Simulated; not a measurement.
# What other settings do to the phonons of EuS (Fm-3m), part 4 of 4

Which inputs matter for the phonons of EuS (Fm-3m), and which break the run?

DFT PBEsol+U, scalar-relativistic, plane waves, PAW.

So far, highest frequency on the path or at a solved wavevector (cm⁻¹): step 3 (response at finite wavevector) 256; step 5 (phonons from finite displacements, supercell 2×2×2, method fd) 256.

The database entry behind the starting cell differs from later determinations by our own check (0.1 to 0.3 % short, probably kX units), so it need not match the best structure at ambient conditions.

**6. Test: a typed displacement of 0.01 Å**

The change under test: a typed displacement of 0.01 Å. A short step drowns in force noise and a long one picks up anharmonic terms. Against the base run the input also has finite displacements, to which this key belongs, in place of linear response, in a 2×2×2 supercell and no typed dielectric and Born tensors.

input.yaml

```yaml
crystal:
  lattice:
    - [0.0, 2.9368372935, 2.9368372935]
    - [2.9368372935, 0.0, 2.9368372935]
    - [2.9368372935, 2.9368372935, 0.0]
  atoms:
    - { symbol: Eu, position: [0.0, 0.0, 0.0], spin: 7.53 }
    - { symbol: S, position: [0.5, 0.5, 0.5] }
kpoints:
  mp_grid: { grid: [12, 12, 12] }
hamiltonian:
  xc: pbesol
  hubbard: { sites: [{ species: Eu, l: f, u_eff: 6.0 }] }
scf:
  occupations: { method: gaussian, width: 0.02 }
output:
  eigenvalues: true
magnetization:
  spin_polarized: true
phonons:
  method: fd
  supercell: [2, 2, 2]
  temperatures: { t_max: 1000, t_step: 50 }
  qpath:
    path:
      - [[0.0, 0.0, 0.0], [0.5, 0.0, 0.5], [0.625, 0.25, 0.625]]
      - [[0.375, 0.375, 0.75], [0.0, 0.0, 0.0], [0.5, 0.5, 0.5], [0.5, 0.25, 0.75], [0.5, 0.0, 0.5]]
    npoints: 10
  amplitude: 0.01
```

On the command line:

```sh
> dft run input.yaml --threads 4 --pin off --max-ram 14336MiB --backend cpu --events-out ev --progress --plain --runs-dir out
```

Numbers of over 12 decimals in the logs are rounded to 6 here.

Log:

```text
[...]
Crystal: 2 atoms, lattice volume = 50.661 Å³
Basis set: ecut = 420 eV, 965 PW (Γ), exchange–correlation on 60×60×60 points (8 copies of the dense FFT grid, shifted against one another)
Bands: 20, of which v1, the nominal top of the filled ones, is band 12 counted from 1 (11 counted from 0)
Symmetry: 48 space group operations
[...]
k-points: 72 of 1728
[...]
Starting moments: Σ|m| = 7.53 μB on 1 of 2 sites
[...]
SCF 1 converged in 11 iterations: F = -9553.443595 eV  dr2 = 1.38e-9
[...]
Crystal: 16 atoms, lattice volume = 405.284 Å³
Basis set: ecut = 420 eV, 7823 PW (Γ), exchange–correlation on 120×120×120 points (8 copies of the dense FFT grid, shifted against one another)
Bands: 160, of which v1, the nominal top of the filled ones, is band 92 counted from 1 (91 counted from 0)
Symmetry: 384 space group operations
k-points: 16 of 216
[...]
SCF iter   3: F=-76427.548763 eV  HF=-76427.548763 eV  |F-HF|=4.37e-10  |Δ(HF+E_count)|=   3.14e-8  Δρ=4.26e-7 (↑4.26e-7 ↓1.30e-7)  dr2=8.82e-10  dr2_m=1.79e-10  M=56.000 μB ∫|m|=57.154 μB  ethr=1.00e-12  ⟨swp⟩=4.8  Hψ=21339  notcnv=0
SCF 2 converged in 3 iterations: F = -76427.548763 eV  dr2 = 8.82e-10
[...]
SCF iter   2: F=-9553.443595 eV  HF=-9553.443595 eV  |F-HF|=7.28e-12  |Δ(HF+E_count)|=   2.02e-7  Δρ=3.12e-7 (↑3.12e-7 ↓1.38e-7)  dr2=3.98e-11  dr2_m=1.62e-11  M=7.000 μB ∫|m|=7.144 μB  ethr=1.00e-12  ⟨swp⟩=5.6  Hψ=10393  notcnv=0
SCF 3 converged in 2 iterations: F = -9553.443595 eV  dr2 = 3.98e-11
k-points: 163 of 1728 (irreducible under 8 space group operations, time reversal used)
[...]
SCF iter   2: F=-9553.443595 eV  HF=-9553.443595 eV  |F-HF|=0.00e0  |Δ(HF+E_count)|=   8.88e-9  Δρ=2.08e-7 (↑2.08e-7 ↓1.18e-7)  dr2=1.80e-11  dr2_m=9.46e-12  M=7.000 μB ∫|m|=7.144 μB  ethr=1.00e-12  ⟨swp⟩=10.0  Hψ=31344  notcnv=0
SCF 4 converged in 2 iterations: F = -9553.443595 eV  dr2 = 1.80e-11
[...]
Bands: 16, of which v1, the nominal top of the filled ones, is band 12 counted from 1 (11 counted from 0)
k-points: 182 of 1728 (irreducible under 12 space group operations)
[...]
Eigensolver: Dense (364 Hₖ)
SCF iter   1: F=—  HF=-9553.442270 eV  |F-HF|=—  |Δ(HF+E_count)|=         —  Δρ=6.26e-5 (↑6.26e-5 ↓4.41e-5)  dr2=8.06e-7  dr2_m=3.31e-7  M=7.000 μB ∫|m|=7.144 μB  β_m=0.30  ethr=1.00e-1
[...]
SCF iter   4: F=-9553.442271 eV  HF=-9553.442271 eV  |F-HF|=1.38e-9  |Δ(HF+E_count)|=   1.52e-7  Δρ=3.32e-6 (↑3.32e-6 ↓1.43e-6)  dr2=2.61e-9  dr2_m=1.85e-9  M=7.000 μB ∫|m|=7.144 μB  ethr=1.65e-9
SCF 1 converged in 4 iterations: F = -9553.442271 eV  dr2 = 2.61e-9
[...]
Symmetry: 8 space group operations
k-points: 30 of 216 (time reversal used)
[...]
SCF iter   1: F=—  HF=-76427.548454 eV  |F-HF|=—  |Δ(HF+E_count)|=         —  Δρ=3.76e-4 (↑3.76e-4 ↓2.79e-4)  dr2=1.13e-3  dr2_m=1.25e-5  M=56.000 μB ∫|m|=57.154 μB  β_m=0.30  ethr=2.54e-7  ⟨swp⟩=3.1  Hψ=43575  notcnv=0  defer=1829
eigensolver tolerance schedule calibrated: the retry pair's looser diagonalisation under-reported the residual by θ = 0.59 (0.14/decade); ethr = c·dr2/N_el runs at the constant in force after the calibration composes with the one it found (an armed cap, an earlier calibration), c = 4.9e-2
[...]
SCF iter   2: F=—  HF=-76427.548191 eV  |F-HF|=—  |Δ(HF+E_count)|=   2.63e-4  Δρ=2.24e-4 (↑2.24e-4 ↓1.93e-4)  dr2=3.77e-4  dr2_m=1.83e-6  M=56.000 μB ∫|m|=57.154 μB  β_m=0.49  ethr=2.54e-7  ⟨swp⟩=2.1  Hψ=11739  notcnv=0  defer=1829
[...]
SCF iter   9: F=-76427.548497 eV  HF=-76427.548497 eV  |F-HF|=1.46e-11  |Δ(HF+E_count)|=  2.47e-10  Δρ=6.05e-8 (↑6.05e-8 ↓3.38e-8)  dr2=2.21e-11  dr2_m=2.55e-12  M=56.000 μB ∫|m|=57.154 μB  ethr=1.00e-12  ⟨swp⟩=3.6  Hψ=30566  notcnv=0
SCF 2 converged in 9 iterations: F = -76427.548497 eV  dr2 = 2.21e-11
[...]
SCF iter   8: F=-76427.548523 eV  HF=-76427.548523 eV  |F-HF|=5.82e-11  |Δ(HF+E_count)|=  1.60e-10  Δρ=1.19e-7 (↑1.19e-7 ↓4.11e-8)  dr2=7.15e-11  dr2_m=1.11e-11  M=56.000 μB ∫|m|=57.154 μB  ethr=1.00e-12  ⟨swp⟩=5.0  Hψ=30370  notcnv=0
SCF 3 converged in 8 iterations: F = -76427.548523 eV  dr2 = 7.15e-11
[...]
SCF converged after 3 iterations
Magnetization: 56.0000 μB (120.0000 up, 64.0000 down)
Absolute magnetization: 57.1540 μB (∫|ρ↑−ρ↓|, with the PAW one-centre terms)
[...]
Per-site moments (μB) at R_I (Å): [(6.843689, 1.211445), (-0.067960, 1.211445), (6.843689, 1.211445), (-0.067960, 1.211445), (6.843689, 1.211445), (-0.067960, 1.211445), (6.843689, 1.211445), (-0.067960, 1.211445), (6.843689, 1.211445), (-0.067960, 1.211445), (6.843689, 1.211445), (-0.067960, 1.211445), (6.843689, 1.211445), (-0.067960, 1.211445), (6.843689, 1.211445), (-0.067960, 1.211445)]
Free energy (F): -76427.548763 eV
[...]
Internal energy: -76427.548763 eV  (E = F + TS)
E sigma→0 (E₀):  -76427.548763 eV
Fermi energy:    9.648773 eV
[...]
--- Band table (eV; the first three rows and the last of 32) ---
  k-point 0 ↑: bands = [... 8 lower, -9.3183, -9.3183, -9.3183, -9.3183, -9.1819, -9.1819, -9.1819, -9.0021, ... 144 higher]
  k-point 1 ↑: bands = [... 8 lower, -9.3019, -9.3019, -9.3019, -9.2916, -9.1745, -9.1745, -9.1745, -9.0139, ... 144 higher]
  k-point 2 ↑: bands = [... 8 lower, -9.2581, -9.2581, -9.2581, -9.2170, -9.1696, -9.1696, -9.1696, -9.0299, ... 144 higher]
  k-point 15 ↓: bands = [... 8 lower, -7.0333, -7.0333, -7.0059, -7.0059, -6.9472, -6.9472, -6.9187, -6.9187, ... 144 higher]
[...]
ASR residual: 7.670e-4 → 0.000e0 eV/Å²; symmetrization residual: 2.016e-4 eV/Å²
  largest component of a force at the reference: 2.2e-27 eV/Å
  ASR residual per site (eV/Å²): 7.67e-4 3.03e-4
  Γ frequencies (cm⁻¹): 0.00 0.00 0.00 176.25 176.25 176.25
[...]
ε∞ (high-frequency dielectric tensor):
        7.424504    -0.000000     0.000000
       -0.000000     7.424504    -0.000000
        0.000000    -0.000000     7.424504
[...]
Born effective charges Z* (e; rows j = field, columns β = displacement):
    site 0:
         2.63811    0.00000   -0.00000
        -0.00000    2.63811   -0.00000
         0.00000   -0.00000    2.63811
    site 1:
        -2.63811   -0.00000    0.00000
         0.00000   -2.63811    0.00000
        -0.00000    0.00000   -2.63811
  Z* charge neutrality: 1.113e-3 e pre-enforcement
[...]
optical modes at Γ without the LO–TO term, one row a degenerate level:
      ω (cm⁻¹)  modes    IR ((D/Å)²/amu)
        176.25      3            18.1944
  optical modes at Γ + LO–TO along q̂ = [1.0000, 0.0000, 0.0000]:
      ω (cm⁻¹)  modes    IR ((D/Å)²/amu)
        176.25      2            12.1296
        255.84      1             6.0648
  optical modes at Γ + LO–TO along q̂ = [0.0000, 1.0000, 0.0000]:
      ω (cm⁻¹)  modes    IR ((D/Å)²/amu)
        176.25      2            12.1296
        255.84      1             6.0648
  optical modes at Γ + LO–TO along q̂ = [0.0000, 0.0000, 1.0000]:
      ω (cm⁻¹)  modes    IR ((D/Å)²/amu)
        176.25      2            12.1296
        255.84      1             6.0648
[...]
```

Elapsed: 2.4 min, on 4 threads of Intel Xeon 6975P-C (Granite Rapids), shared host; peak memory 5 GiB.

This step gave:

```
sum-rule residual before enforcement                    : 7.67e-4 eV/Å²
highest frequency on the path or at a solved wavevector : 255.8 cm⁻¹
mean frequency                                          : 147.7 cm⁻¹
highest optical mode at the zone centre (no LO-TO term) : 176.2 cm⁻¹
lowest optical zone-centre mode                         : 176.2 cm⁻¹
top of the zone-centre spectrum with the field          : 255.8 cm⁻¹
vibrational entropy at 300 K                            : 36.82 J/(mol atoms K)
```

Without the LO-TO term. Patterns of degenerate modes are one choice out of their space. Modes at Γ, with each element's share of the kinetic energy:

| mode | frequency (cm⁻¹) | symmetry | Eu % | S % |
| --- | --- | --- | --- | --- |
| 1 | 0.0 | acoustic | 83 | 17 |
| 2 | 0.0 | acoustic | 83 | 17 |
| 3 | 0.0 | acoustic | 83 | 17 |
| 4 | 176.2 | T1u | 17 | 83 |
| 5 | 176.2 | T1u | 17 | 83 |
| 6 | 176.2 | T1u | 17 | 83 |

With finite displacements and a typed displacement of 0.01 Å in place of linear response, the modes at Γ move by less than 0.1 cm⁻¹.

**7. Results**

| Quantity | Value |
| --- | --- |
| highest optical mode at the zone centre (no LO-TO term), base | 176 cm⁻¹ |
| lowest optical zone-centre mode, base | 176 cm⁻¹ |
| highest optical mode at the zone centre (no LO-TO term), a typed displacement of 0.08 Å | 176 cm⁻¹ |
| lowest optical zone-centre mode, a typed displacement of 0.08 Å | 176 cm⁻¹ |
| highest optical mode at the zone centre (no LO-TO term), a typed displacement of 0.01 Å | 176 cm⁻¹ |
| lowest optical zone-centre mode, a typed displacement of 0.01 Å | 176 cm⁻¹ |

**Reading.** Of the tests that ran, the largest move (67.9 cm⁻¹) comes with a larger cell. With a larger cell the modes at Γ move by up to 67.9 cm⁻¹, and the result is not to be trusted. With finite displacements and a typed displacement of 0.08 Å in place of linear response, the modes at Γ move by up to 0.1 cm⁻¹. The program judged the typed step too long and went on with 0.02 Å, as its log says. With finite displacements and a typed displacement of 0.01 Å in place of linear response, the modes at Γ move by less than 0.1 cm⁻¹. With the field response the log warns that the k mesh is coarse for the force constants too, so the frequencies may not be converged. The ferromagnetic order comes from parallel starting moments and need not be the ground state. Spin-orbit coupling is left out, which can matter for the heavy elements here. These are harmonic frequencies at zero temperature: anharmonic shifts, linewidths and thermal expansion are left out.

[Logs are printed without paths, hosts, clocks, repeated set-up lines and the standing remarks that a program may print on its own settings, such as how far it seeks lower states.]

[Hosts, paths, dates, database ids (printed as entryN), source tags and the programs' standing remarks are cut or masked in the printed files.]
